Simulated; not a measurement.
# Screened interactions in KAgF3 (Cmmm)

How strongly is the local Coulomb interaction screened in KAgF3 (Cmmm)?

Program: an electronic-structure code. Level of theory: non-magnetic LDA, then constrained RPA, plane waves, PAW. Results are calculated unless marked as measured.

## 1. Set-up

The structure is orthorhombic, space group Cmmm (No. 65). The conventional cell has a = 6.186 Å, b = 6.270 Å, c = 4.150 Å, α = 90.00°, β = 90.00°, γ = 90.00°. K has 12 F at 3.03 to 3.13 Å nearest. Nearest to Ag lie 6 F at 2.08 to 2.20 Å. Nearest to F lie 2 Ag at 2.20 Å and 4 K at 3.03 Å. F has 2 Ag at 2.08 Å and 4 K at 3.09 to 3.13 Å nearest. Farther neighbours and most contacts between anions are not listed.

As a file:

```cif
data_structure
_symmetry_space_group_name_H-M 'Cmmm'
_symmetry_Int_Tables_number 65
_cell_length_a 6.1860
_cell_length_b 6.2700
_cell_length_c 4.1500
_cell_angle_alpha 90.000
_cell_angle_beta 90.000
_cell_angle_gamma 90.000
_cell_volume 160.96
loop_
_atom_site_label
_atom_site_type_symbol
_atom_site_symmetry_multiplicity
_atom_site_Wyckoff_symbol
_atom_site_fract_x
_atom_site_fract_y
_atom_site_fract_z
_atom_site_occupancy
K1 K 2 d 0.00000 0.00000 0.50000 1
Ag1 Ag 2 b 0.50000 0.00000 0.00000 1
F1 F 4 e 0.25000 0.25000 0.00000 1
F2 F 2 c 0.50000 0.00000 0.50000 1
```

The cell and positions come from the Crystallography Open Database and are kept as given unless a step says otherwise. The program's search for lower electronic states was switched off, so nothing shows that the state found is the lowest. The default PAW set here is soft_2. Its files were made with PBE.

## 2. LDA bands and orbital weights

This step: DFT, LDA, plane waves, PAW.

input.yaml reads:

```yaml
crystal:
  lattice:
    - [0.0, 0.02969848, -4.40386103]
    - [0.0, -4.40386103, 0.02969848]
    - [-4.15, 0.0, 0.0]
  atoms:
    - { symbol: K, position: [0.0, 0.0, 0.5] }
    - { symbol: Ag, position: [0.5, 0.5, 0.0] }
    - { symbol: F, position: [0.5, 0.0, 0.0] }
    - { symbol: F, position: [0.0, 0.5, 0.0] }
    - { symbol: F, position: [0.5, 0.5, 0.5] }
kpoints:
  mp_grid: { grid: [6, 6, 6] }
  band_path:
    path:
      - [[0.0, 0.0, 0.0], [-0.5, 0.5, 0.0], [-0.49334631, 0.50665369, 0.0]]
      - [[0.49334631, 0.49334631, 0.0], [0.0, 0.0, 0.0], [0.0, 0.0, 0.5], [0.49334631, 0.49334631, 0.5]]
      - [[-0.49334631, 0.50665369, 0.5], [-0.5, 0.5, 0.5], [-0.5, 0.5, 0.0]]
      - [[0.0, 0.0, 0.0], [0.0, 0.5, 0.0], [0.0, 0.5, 0.5], [0.0, 0.0, 0.5], [-0.5, 0.5, 0.5]]
    npoints: 10
hamiltonian:
  xc: lda
scf:
  occupations: { method: gaussian, width: 0.08 }
  n_extra_bands: 19
  max_iter: 150
  lower_state_search: "off"
output:
  eigenvalues: true
  fatbands: true
  write_density: true
  write_potential: true
  elf: true
  volumetric_format: npy
```

The run is started by

```
$ dft run input.yaml --threads 4 --pin off --max-ram 9216MiB --backend cpu --events-out ev --progress --plain --runs-dir out
```

Numbers of over 12 decimals in the logs are rounded to 6 here.

The program printed:

```text
scf.n_extra_bands = 19 over 25 filled bands (N_el = 49.0): the run solves 44 bands
Engine: dft, aarch64-unknown-linux-gnu
Pseudopotentials: kind: paw
Pseudopotential: K, paw, valence charge 9, recommended cutoff 420 eV (normal), K.paw
Pseudopotential: Ag, paw, valence charge 19, recommended cutoff 420 eV (normal), Ag.paw
Pseudopotential: F, paw, valence charge 7, recommended cutoff 420 eV (normal), F.paw
Functional definition: SPW92
  exchange = slater_x
  correlation = pw_c
Crystal: 5 atoms, lattice volume = 80.481 Å³
Basis set: ecut = 420 eV, 1585 PW (Γ)
Bands: 44, of which v1, the nominal top of the filled ones, is band 25 counted from 1 (24 counted from 0)
Symmetry: 8 space group operations
Space group: Cmmm (ITA 65), of the structure as read, at distance tolerance 4.3e-5 Å
k-points: 52 of 216
Non-local potential: K, projectors of the file, l = 0: 3, l = 1: 2, l = 2: 2
Non-local potential: Ag, projectors of the file, l = 0: 3, l = 1: 2, l = 2: 2, l = 3: 1
Non-local potential: F, projectors of the file, l = 0: 2, l = 1: 2, l = 2: 1
PAW form: soft (Blöchl's): semilocal exchange-correlation on the pseudo side does not see the compensation charge
PAW frozen core: K, regenerated for the run's functional, and the local potential with it (the file was generated under x = pbe(κ = 0.804, μ = 0.219515), c = pbe(β = 0.066725))
PAW frozen core: Ag, regenerated for the run's functional, and the local potential with it (the file was generated under x = pbe(κ = 0.804, μ = 0.219515), c = pbe(β = 0.066725))
PAW frozen core: F, regenerated for the run's functional, and the local potential with it (the file was generated under x = pbe(κ = 0.804, μ = 0.219515), c = pbe(β = 0.066725))
PAW one-centre angular grid: K, 110 points (default); XC on 64 Gauss nodes
PAW one-centre angular grid: Ag, 590 points (default); XC on 64 Gauss nodes
PAW one-centre angular grid: F, 110 points (default); XC on 64 Gauss nodes
Initial density: superposition of atomic densities (neutral atoms: chi_scale 0, normalization atom), corrected by the library's trained network
Initial wavefunctions: pseudopotential atomic-orbital guess
Functional: x = slater, c = lda
SCF iter   1: F=—  HF=-11336.438871 eV  |F-HF|=—  |Δ(HF+E_count)|=         —  Δρ=1.83e-2  dr2=1.93e-1  ethr=1.77e-3  ⟨swp⟩=5.7  Hψ=10214  notcnv=0  defer=366
preconditioner: auto → Resta (q_TF=auto, 2.512 Å⁻¹)  ε∞=2.6  [insulator: Δε(μ)=0.138 eV  Ē_g=21.012 eV  σ=0.080 eV  W_gap=0.65  n_scr=18 (ndim 8)  ℏωp=26.5 eV  f_vac=0.142  D(μ)=0.90/eV (n_scr^D=0)  ε∞_Penn≈2.6]
SCF iter   2: F=—  HF=-11336.381346 eV  |F-HF|=—  |Δ(HF+E_count)|=   5.75e-2  Δρ=5.64e-3  dr2=1.20e-2  ethr=3.95e-4  ⟨swp⟩=2.0  Hψ=3760  notcnv=0  defer=635
preconditioner: auto → LDOS  [insulator: Δε(μ)=0.135 eV  Ē_g=21.190 eV  σ=0.080 eV  W_gap=0.65  n_scr=18 (ndim 8)  ℏωp=26.5 eV  f_vac=0.132  D(μ)=0.98/eV (n_scr^D=4)  ε∞_Penn≈2.6  β→1.0]
SCF iter   3: F=—  HF=-11336.377886 eV  |F-HF|=—  |Δ(HF+E_count)|=   3.46e-3  Δρ=1.34e-3  dr2=8.63e-4  ethr=2.45e-5  ⟨swp⟩=3.0  Hψ=2734  notcnv=0  defer=635
SCF iter   4: F=—  HF=-11336.377663 eV  |F-HF|=—  |Δ(HF+E_count)|=   2.23e-4  Δρ=6.01e-4  dr2=2.40e-4  ethr=1.76e-6  ⟨swp⟩=2.0  Hψ=2122  notcnv=0  defer=635
SCF iter   5: F=—  HF=-11336.377611 eV  |F-HF|=—  |Δ(HF+E_count)|=   5.29e-5  Δρ=2.18e-4  dr2=2.83e-5  ethr=4.90e-7  ⟨swp⟩=2.3  Hψ=2607  notcnv=0  defer=635
SCF iter   6: F=—  HF=-11336.377612 eV  |F-HF|=—  |Δ(HF+E_count)|=   1.60e-6  Δρ=2.85e-5  dr2=3.60e-7  ethr=5.77e-8  ⟨swp⟩=2.1  Hψ=2283  notcnv=0  defer=635
SCF iter   7: F=-11336.377612 eV  HF=-11336.377612 eV  |F-HF|=5.93e-9  |Δ(HF+E_count)|=   1.02e-7  Δρ=5.80e-6  dr2=1.40e-8  ethr=2.04e-10  ⟨swp⟩=10.6  Hψ=11713  notcnv=0
SCF 1 converged in 7 iterations: F = -11336.377612 eV  dr2 = 1.40e-8
  greatest PAW one-centre occupation: 1.002 electrons in one spin orbital (limit 2), on the Ag atom at site 1 (counted from 0), in its partial waves of l = 0
NSCF: frozen V_eff on 114 k-points
SCF converged after 7 iterations
Free energy (F): -11336.377612 eV
Harris-Foulkes:  -11336.377612 eV  (|F-HF|=5.93e-9)
Internal energy: -11336.374325 eV  (E = F + TS)
E sigma→0 (E₀):  -11336.375969 eV
Entropy (-TS):   -0.003287 eV (-0.657 meV/atom)
Fermi energy:    5.061045 eV
--- Per-component energies (eV) ---
  E_band       = -612.003806
  E_kinetic    = 1389.908211
  E_local      = -5840.607830  (includes V_loc(G=0)·N_el)
  E_nonlocal   = 331.471549
  E_hartree    = 2423.361015
  E_xc         = -547.689094
  E_vxc        = -697.166785  (∫ρ·V_xc dr)
  E_paw        = -5074.123185  (= ΣΔE_a)
  E_vpaw       = -642.341990  (= ΣTr[D̂ρ^β])
  E_aug_tail   = 0.006202  (compensation charges beyond the density's cutoff)
  E_ewald      = -4020.023255
  E_core_change = 1.322063  (= ΣΔE_core)
  E_smearing   = -0.003287  (= −TS)
  E_closure    = 0.000000  (closes the sum)
  Σ components = -11336.377612   (vs F -11336.377612, Δ=0.00e0)
--- Band table (eV; the first three rows and the last of 52) ---
  k-point 0: bands = [... 21 lower, 2.0915, 2.1053, 2.5467, 2.5840, 7.6707, 11.9871, 12.1709, 13.5810, ... 15 higher]
  k-point 1: bands = [... 21 lower, 2.5326, 2.5383, 2.5858, 3.2842, 8.1688, 12.1899, 12.3739, 13.6030, ... 15 higher]
  k-point 2: bands = [... 21 lower, 2.5887, 3.0816, 3.0869, 4.0608, 9.4334, 12.0264, 12.8028, 14.0391, ... 15 higher]
  k-point 51: bands = [... 21 lower, 3.5152, 3.5217, 5.5617, 5.9424, 11.8447, 11.8883, 11.9188, 13.9445, ... 15 higher]
```

Wall time 5.1 s (4 threads of Arm Neoverse V2, shared host); peak memory 0.51 GiB.

The electronic bands at the labelled points (eV, zero at the Fermi level):

```tsv
point	band 21	band 22	band 23	band 24	band 25	band 26	band 27	band 28
Γ	-3.00	-2.97	-2.96	-2.51	-2.48	2.61	6.93	7.11
halfway	-2.30	-2.26	-2.06	-1.90	-0.73	4.20	7.28	7.62
Y	-1.94	-1.93	-1.68	-1.65	0.50	6.36	7.62	7.69
halfway	-1.94	-1.93	-1.68	-1.65	0.50	6.36	7.61	7.69
C0	-1.94	-1.93	-1.68	-1.65	0.50	6.36	7.60	7.69
jump to Σ0	-1.94	-1.93	-1.68	-1.65	0.50	6.36	7.60	7.69
halfway	-2.31	-2.26	-2.08	-1.89	-0.76	4.19	7.23	7.59
Γ	-3.00	-2.97	-2.96	-2.51	-2.48	2.61	6.93	7.11
halfway	-2.95	-2.47	-2.23	-2.22	-1.33	3.68	7.18	7.52
Z	-2.94	-2.47	-1.76	-1.76	-0.73	5.70	6.02	7.97
halfway	-2.02	-1.70	-1.67	-0.79	0.24	6.23	6.83	7.97
A0	-1.60	-1.55	-1.54	0.50	0.88	6.78	6.83	6.86
jump to E0	-1.60	-1.55	-1.54	0.50	0.88	6.78	6.83	6.86
halfway	-1.60	-1.55	-1.54	0.50	0.88	6.78	6.83	6.86
T	-1.60	-1.55	-1.54	0.50	0.88	6.78	6.83	6.86
halfway	-1.78	-1.78	-1.63	-0.18	0.50	6.55	7.22	7.25
Y	-1.94	-1.93	-1.68	-1.65	0.50	6.36	7.62	7.69
jump to Γ	-3.00	-2.97	-2.96	-2.51	-2.48	2.61	6.93	7.11
halfway	-3.06	-2.50	-2.26	-2.21	-1.36	3.51	7.00	7.33
S	-3.06	-2.50	-1.91	-1.86	-0.81	5.26	5.77	7.66
halfway	-2.23	-1.89	-1.86	-1.81	0.03	5.77	6.40	8.12
R	-1.87	-1.77	-1.76	-1.58	0.78	6.65	7.82	7.88
halfway	-2.22	-1.89	-1.76	-1.69	0.04	6.03	6.55	8.29
Z	-2.94	-2.47	-1.76	-1.76	-0.73	5.70	6.02	7.97
halfway	-2.02	-1.69	-1.67	-0.76	0.26	6.25	6.83	7.85
T	-1.60	-1.55	-1.54	0.50	0.88	6.78	6.83	6.86
```

Of the projections kept (Ag 4d, F 2p), the largest for each band there; the rest of the weight can lie on other orbitals:

```tsv
point	band 21	band 22	band 23	band 24	band 25	band 26	band 27	band 28
Γ	F 2p 1.00	F 2p 0.99	Ag 4d 1.00	Ag 4d 0.95	Ag 4d 0.96	-	-	-
Y	Ag 4d 0.51	Ag 4d 0.51	Ag 4d 0.74	Ag 4d 0.65	Ag 4d 0.53	F 2p 0.16	F 2p 0.04	F 2p 0.01
C0	Ag 4d 0.51	Ag 4d 0.51	Ag 4d 0.74	Ag 4d 0.65	Ag 4d 0.53	F 2p 0.16	F 2p 0.04	F 2p 0.01
Σ0	Ag 4d 0.51	Ag 4d 0.51	Ag 4d 0.74	Ag 4d 0.65	Ag 4d 0.53	F 2p 0.16	F 2p 0.04	F 2p 0.01
Γ	F 2p 1.00	F 2p 0.99	Ag 4d 1.00	Ag 4d 0.95	Ag 4d 0.96	-	-	-
Z	Ag 4d 1.00	Ag 4d 0.96	Ag 4d 0.59	Ag 4d 0.59	Ag 4d 0.62	F 2p 0.14	F 2p 0.10	F 2p 0.01
```

Valence density in the ac plane of the conventional cell at fractional y = 0.000, with atoms of K and Ag and F within 0.2 Å of it. It is the smooth field of the valence electrons, not physical close to the nuclei.

Ten steps, logarithmic in the rise over the least value, from '0' (0 e/Å³) to '9' (18 e/Å³), each cell a mean:
```
00000158996310000
00000135764100000
21000012332000012
54200013442100134
65310036874100256
66410137985100256
65310025663100246
43100012332000023
10000023442100001
00000147875200000
00000258997310000
```
Columns run along a (6.2 Å), rows up along c (4.2 Å), edges of the conventional cell, whose origin can differ from the input's. Atoms in or near the plane, at fractional coordinates: K at (0.00, 0.50), Ag at (0.50, 0.00), F at (0.50, 0.50).

Electrostatic potential energy in the ac plane of the conventional cell at fractional y = 0.000, with atoms of K and Ag and F within 0.2 Å of it. With pseudopotentials it is smooth inside the atoms' cores, unlike the true potential.

Ten even steps from '_' (-41 eV) to '@' (10 eV), each cell a mean:
```
@@@@@@@@@@%%++::__..==##@@@@@@@@@@
@@@@@@@@@@@@##==----**%%@@@@@@@@@@
%%%%@@@@@@@@@@%%####%%@@@@@@@@@@%%
--++%%@@@@@@@@%%**##@@@@@@@@%%**==
__::**@@@@@@@@==__..##@@@@@@%%--__
__..++%%@@@@%%::____**@@@@@@##--__
..--##@@@@@@@@++::--%%@@@@@@%%++..
++##%%@@@@@@@@@@%%%%@@@@@@@@@@%%**
%%@@@@@@@@@@%%**++**##@@@@@@@@@@@@
@@@@@@@@@@@@**--..::++%%@@@@@@@@@@
@@@@@@@@@@%%++..____--##@@@@@@@@@@
```
Columns run along a (6.2 Å; values clipped at the 3rd and 97th percentile), rows up along c (4.2 Å), edges of the conventional cell, whose origin can differ from the input's. Atoms in or near the plane, at fractional coordinates: K at (0.00, 0.50), Ag at (0.50, 0.00), F at (0.50, 0.50).

## 3. Constrained RPA: Ag d + anion p, bands v14 to v1, 4×4×4 mesh, medium accuracy

Constrained RPA screens the interaction with every transition except those inside the target bands, which a later many-body model would treat itself.

This step: constrained RPA on LDA, plane waves, PAW.

input.yaml, the sections that differ from step 2:

```yaml
kpoints:
  mp_grid: { grid: [6, 6, 6] }
output:
  crpa:
    kmesh: [4, 4, 4]
    target_bands: [v14, v1]
    projections: [{ species: Ag, l: d, shell: 4 }, { species: F, l: p, shell: 2 }]
  local_orbitals:
    kmesh: [8, 8, 8]
    orbitals: [{ species: Ag, l: d, shell: 4 }, { species: F, l: p, shell: 2 }]
    window: { bands: [v14, v1] }
    seedname: lo
# crystal, hamiltonian, scf: as in step 2
```

The program printed:

```text
[...]
Crystal: 5 atoms, lattice volume = 80.481 Å³
Basis set: ecut = 420 eV, 1585 PW (Γ)
Bands: 44, of which v1, the nominal top of the filled ones, is band 25 counted from 1 (24 counted from 0)
Symmetry: 8 space group operations
[...]
k-points: 52 of 216
[...]
SCF iter   1: F=—  HF=-11336.438882 eV  |F-HF|=—  |Δ(HF+E_count)|=         —  Δρ=1.83e-2  dr2=1.93e-1  ethr=1.77e-3  ⟨swp⟩=5.7  Hψ=10214  notcnv=0  defer=366
[...]
SCF iter   7: F=-11336.377612 eV  HF=-11336.377612 eV  |F-HF|=5.92e-9  |Δ(HF+E_count)|=   1.02e-7  Δρ=5.80e-6  dr2=1.40e-8  ethr=2.04e-10  ⟨swp⟩=10.6  Hψ=11713  notcnv=0
SCF 1 converged in 7 iterations: F = -11336.377612 eV  dr2 = 1.40e-8
[...]
NSCF: frozen V_eff on 109 k-points
[...]
cRPA screening: q 1/64
cRPA screening: q 2/64
cRPA screening: q 4/64 (q-point 3)
cRPA screening: q 5/64
cRPA screening: q 9/64 (q-point 6)
cRPA screening: q 13/64 (q-point 7)
cRPA screening: q 17/64 (q-point 8)
cRPA screening: q 21/64 (q-point 9)
cRPA screening: q 23/64 (q-point 10)
cRPA screening: q 27/64 (q-point 11)
cRPA screening: q 29/64 (q-point 21)
cRPA screening: q 31/64 (q-point 22)
cRPA screening: q 33/64 (q-point 23)
cRPA screening: q 35/64 (q-point 24)
cRPA screening: q 37/64 (q-point 25)
cRPA screening: q 41/64 (q-point 26)
cRPA screening: q 45/64 (q-point 27)
cRPA screening: q 49/64 (q-point 28)
cRPA screening: q 53/64 (q-point 29)
cRPA screening: q 55/64 (q-point 30)
cRPA screening: q 59/64 (q-point 31)
cRPA screening: q 61/64 (q-point 41)
cRPA screening: q 62/64 (q-point 42)
cRPA screening: q 64/64 (q-point 43)
SCF converged after 7 iterations
Free energy (F): -11336.377612 eV
[...]
Internal energy: -11336.374325 eV  (E = F + TS)
E sigma→0 (E₀):  -11336.375969 eV
Entropy (-TS):   -0.003287 eV (-0.657 meV/atom)
Fermi energy:    5.061045 eV
[...]
--- Band table (eV; the first three rows and the last of 52) ---
  k-point 0: bands = [... 21 lower, 2.0915, 2.1053, 2.5467, 2.5840, 7.6707, 11.9871, 12.1709, 13.5810, ... 15 higher]
  k-point 1: bands = [... 21 lower, 2.5326, 2.5383, 2.5858, 3.2842, 8.1688, 12.1899, 12.3739, 13.6030, ... 15 higher]
  k-point 2: bands = [... 21 lower, 2.5887, 3.0816, 3.0869, 4.0608, 9.4334, 12.0264, 12.8028, 14.0391, ... 15 higher]
  k-point 51: bands = [... 21 lower, 3.5152, 3.5217, 5.5617, 5.9424, 11.8447, 11.8883, 11.9188, 13.9445, ... 15 higher]
--- cRPA (band scheme, projected local orbitals): target bands 12..25 (1-based), 14 Wannier function(s), 4×4×4 mesh, 50 bands' worth read of 55 solved, ecut_chi 136.0 eV, v(q+G=0) probe_charge, pair densities all_electron ---
  χ-basis size per q: N_G = 279..296
  window electrons = 27.0000, filled by tetrahedron_uncorrected; constrained ε̄⁻¹(q = 0, 0) head = 0.459340; min gauge Gram eig = 0.7869
  Kanamori averages over each shell's own Wannier functions (sites counted from 0, functions from 1):
  Each shell's averages of U are screened by what lies outside the whole window alone: parameters of one model of all the shells.
    Site 1, 4D, 5 of 5 d orbitals (Wannier functions 1, 2, 3, 4, 5; wannier90's mr 1, 2, 3, 4, 5):
      screened: U = 9.2259 eV, U' = 8.0420 eV, J = 0.5893 eV
      screened, to within: U = 2.4e-2 eV, U' = 2.4e-2 eV, J = 8.1e-4 eV
      bare: V = 19.4581 eV, V' = 17.9461 eV, J = 0.7516 eV
    Site 2, 2P, 3 of 3 p orbitals (Wannier functions 6, 7, 8; wannier90's mr 1, 2, 3):
      screened: U = 9.6006 eV, U' = 7.8900 eV, J = 0.8481 eV
      screened, to within: U = 2.3e-2 eV, U' = 2.3e-2 eV, J = 1.2e-3 eV
      bare: V = 22.2767 eV, V' = 20.1393 eV, J = 1.0617 eV
    Site 3, 2P, 3 of 3 p orbitals (Wannier functions 9, 10, 11; wannier90's mr 1, 2, 3):
      screened: U = 9.6006 eV, U' = 7.8900 eV, J = 0.8481 eV
      screened, to within: U = 2.3e-2 eV, U' = 2.3e-2 eV, J = 1.2e-3 eV
      bare: V = 22.2767 eV, V' = 20.1393 eV, J = 1.0617 eV
    Site 4, 2P, 3 of 3 p orbitals (Wannier functions 12, 13, 14; wannier90's mr 1, 2, 3):
      screened: U = 9.7903 eV, U' = 8.0560 eV, J = 0.8595 eV
      screened, to within: U = 2.2e-2 eV, U' = 2.2e-2 eV, J = 1.3e-3 eV
      bare: V = 22.4795 eV, V' = 20.3152 eV, J = 1.0744 eV
  Hermiticity witness max|P − P†| over intra, direct and exchange elements: 8.88e-15 eV (screened), 2.78e-17 eV (bare)
  Reality witness max|Im| over intra, direct and exchange elements: 6.23e-10 eV (screened), 1.25e-9 eV (bare)
```

It took 11 min on 4 threads; peak memory 0.76 GiB; 44 min of CPU time.

This step gave:

```
U                                                 : 9.226 eV
U prime (inter-orbital)                           : 8.042 eV
J                                                 : 0.5893 eV
bare V                                            : 19.46 eV
bare J                                            : 0.7516 eV
stated bound on U                                 : 0.02366 eV
U over bare V                                     : 0.4741
electrons in the window                           : 27.00
head of the constrained inverse dielectric matrix : 0.4593
least eigenvalue of the projection's overlap      : 0.7869
target functions                                  : 14
bands in the sums                                 : 50
r.m.s. miss of the model bands                    : 5.55e-5 eV
width of the target bands                         : 8.020 eV
weight of the projected orbitals in the window    : 0.9747
```

On the Ag d shell, screening brings the on-site interaction from 19.5 eV down to U = 9.23 eV.

Kanamori averages over each shell's functions. Crpa shells, by row:

```tsv
site	element	shell	orbitals	U (eV)	U' (eV)	J (eV)	bare V (eV)	bare V' (eV)	bare J (eV)	bound on U (eV)
2	Ag	4D	5	9.226	8.042	0.5893	19.46	17.95	0.7516	0.02366
3	F	2P	3	9.601	7.89	0.8481	22.28	20.14	1.062	0.02212
4	F	2P	3	9.601	7.89	0.8481	22.28	20.14	1.062	0.02212
5	F	2P	3	9.79	8.056	0.8595	22.48	20.32	1.074	0.02187
```

Projected local orbitals of the target window. Electronic bands along the path, in eV, zero at the Fermi level; # counts the bands kept:

```tsv
point	#10	#11	#12	#13	#14
Γ	-3.00	-2.97	-2.96	-2.51	-2.48
halfway	-2.30	-2.26	-2.06	-1.90	-0.73
Y	-1.94	-1.93	-1.68	-1.65	0.50
halfway	-1.94	-1.93	-1.68	-1.65	0.50
C0	-1.94	-1.93	-1.68	-1.65	0.50
jump to Σ0	-1.94	-1.93	-1.68	-1.65	0.50
halfway	-2.31	-2.26	-2.08	-1.89	-0.76
Γ	-3.00	-2.97	-2.96	-2.51	-2.48
halfway	-2.95	-2.47	-2.23	-2.22	-1.33
Z	-2.94	-2.47	-1.76	-1.76	-0.73
halfway	-2.02	-1.70	-1.67	-0.79	0.24
A0	-1.60	-1.55	-1.54	0.50	0.88
jump to E0	-1.60	-1.55	-1.54	0.50	0.88
halfway	-1.60	-1.55	-1.54	0.50	0.88
T	-1.60	-1.55	-1.54	0.50	0.88
halfway	-1.78	-1.78	-1.63	-0.18	0.50
Y	-1.94	-1.93	-1.68	-1.65	0.50
jump to Γ	-3.00	-2.97	-2.96	-2.51	-2.48
halfway	-3.06	-2.50	-2.26	-2.21	-1.36
S	-3.06	-2.50	-1.91	-1.86	-0.81
halfway	-2.23	-1.89	-1.86	-1.81	0.03
R	-1.87	-1.77	-1.76	-1.58	0.78
halfway	-2.22	-1.89	-1.76	-1.69	0.04
Z	-2.94	-2.47	-1.76	-1.76	-0.73
halfway	-2.02	-1.69	-1.67	-0.76	0.26
T	-1.60	-1.55	-1.54	0.50	0.88
```

The same for Kohn-Sham, solved directly:

```tsv
point	#10	#11	#12	#13	#14
Γ	-3.00	-2.97	-2.96	-2.51	-2.48
Y	-1.94	-1.93	-1.68	-1.65	0.50
C0	-1.94	-1.93	-1.68	-1.65	0.50
Σ0	-1.94	-1.93	-1.68	-1.65	0.50
Γ	-3.00	-2.97	-2.96	-2.51	-2.48
Z	-2.94	-2.47	-1.76	-1.76	-0.73
A0	-1.60	-1.55	-1.54	0.50	0.88
E0	-1.60	-1.55	-1.54	0.50	0.88
T	-1.60	-1.55	-1.54	0.50	0.88
Y	-1.94	-1.93	-1.68	-1.65	0.50
Γ	-3.00	-2.97	-2.96	-2.51	-2.48
S	-3.06	-2.50	-1.91	-1.86	-0.81
R	-1.87	-1.77	-1.76	-1.58	0.78
Z	-2.94	-2.47	-1.76	-1.76	-0.73
```

Onsite levels, by row:

```tsv
orbital	level less Fermi level (eV)
Ag2 dz2	-2.538
Ag2 dxz	-3.004
Ag2 dyz	-2.896
Ag2 dx2-y2	-2.577
Ag2 dxy	-3.004
F3 pz	-3.189
F3 px	-3.17
F3 py	-4.115
F4 pz	-4.115
F4 px	-3.17
F4 py	-3.189
F5 pz	-3.694
F5 px	-4.949
F5 py	-3.694
```

Largest distinct elements between sites. Hoppings, by row:

```tsv
from	to	cell	distance (Å)	t (eV)
Ag2 dx2-y2	F5 px	0 0 -1	2.075	1.361
F4 pz	Ag2 dz2	0 0 0	2.202	1.298
F3 py	Ag2 dx2-y2	0 0 0	2.202	-1.145
F5 px	Ag2 dz2	0 0 1	2.075	-0.7856
Ag2 dxy	F5 py	0 0 0	2.075	0.7277
F3 py	Ag2 dz2	0 0 0	2.202	-0.6123
F3 pz	Ag2 dyz	0 -1 0	2.202	0.5504
F4 px	Ag2 dxz	-1 0 0	2.202	0.5424
F4 pz	F5 px	0 0 0	3.026	0.3024
F3 py	F4 pz	0 -1 0	3.093	0.2653
F4 pz	F3 py	-1 1 0	3.135	-0.2544
F5 py	F3 py	0 1 1	3.026	0.1424
```

## 4. What came out

```yaml
ag_d_anion_p: U 9.23 eV, U′ 8.04 eV, J 0.59 eV, bare V 19.5 eV
method: constrained RPA on non-magnetic LDA, 4×4×4 mesh, static; search for lower states off
```

What this shows: For Ag d + anion p, screening cuts the on-site interaction from 19.46 eV to 9.23 eV (47 %), while J goes only from 0.75 eV to 0.59 eV: the monopole is screened far more than the multipoles. U − 2J differs from U′ by +0.01 eV, so the Kanamori relation holds well. The parent state is non-magnetic and the interaction static (zero frequency); U depends on the window and the orbitals, so it belongs to this model alone. The bands cross the Fermi level under this constraint, which need not be the crystal's state: magnetic order, correlation or a lattice distortion may open a gap. A window that holds the anion p bands defines a model with explicit ligands; its U belongs to that model and is not the U of DFT+U.

[Paths, hosts, dates, memory and timing lines, banners, echoed tables and standing remarks are left out of the program output.]

[Logs are printed without paths, hosts, clocks, repeated set-up lines and the standing remarks that a program may print on its own settings, such as how far it seeks lower states.]

[Runs of the session that timed out or met a known fault of the program may be left out.]

[Hosts, paths, dates, database ids (printed as entryN), source tags and the programs' standing remarks are cut or masked in the printed files.]
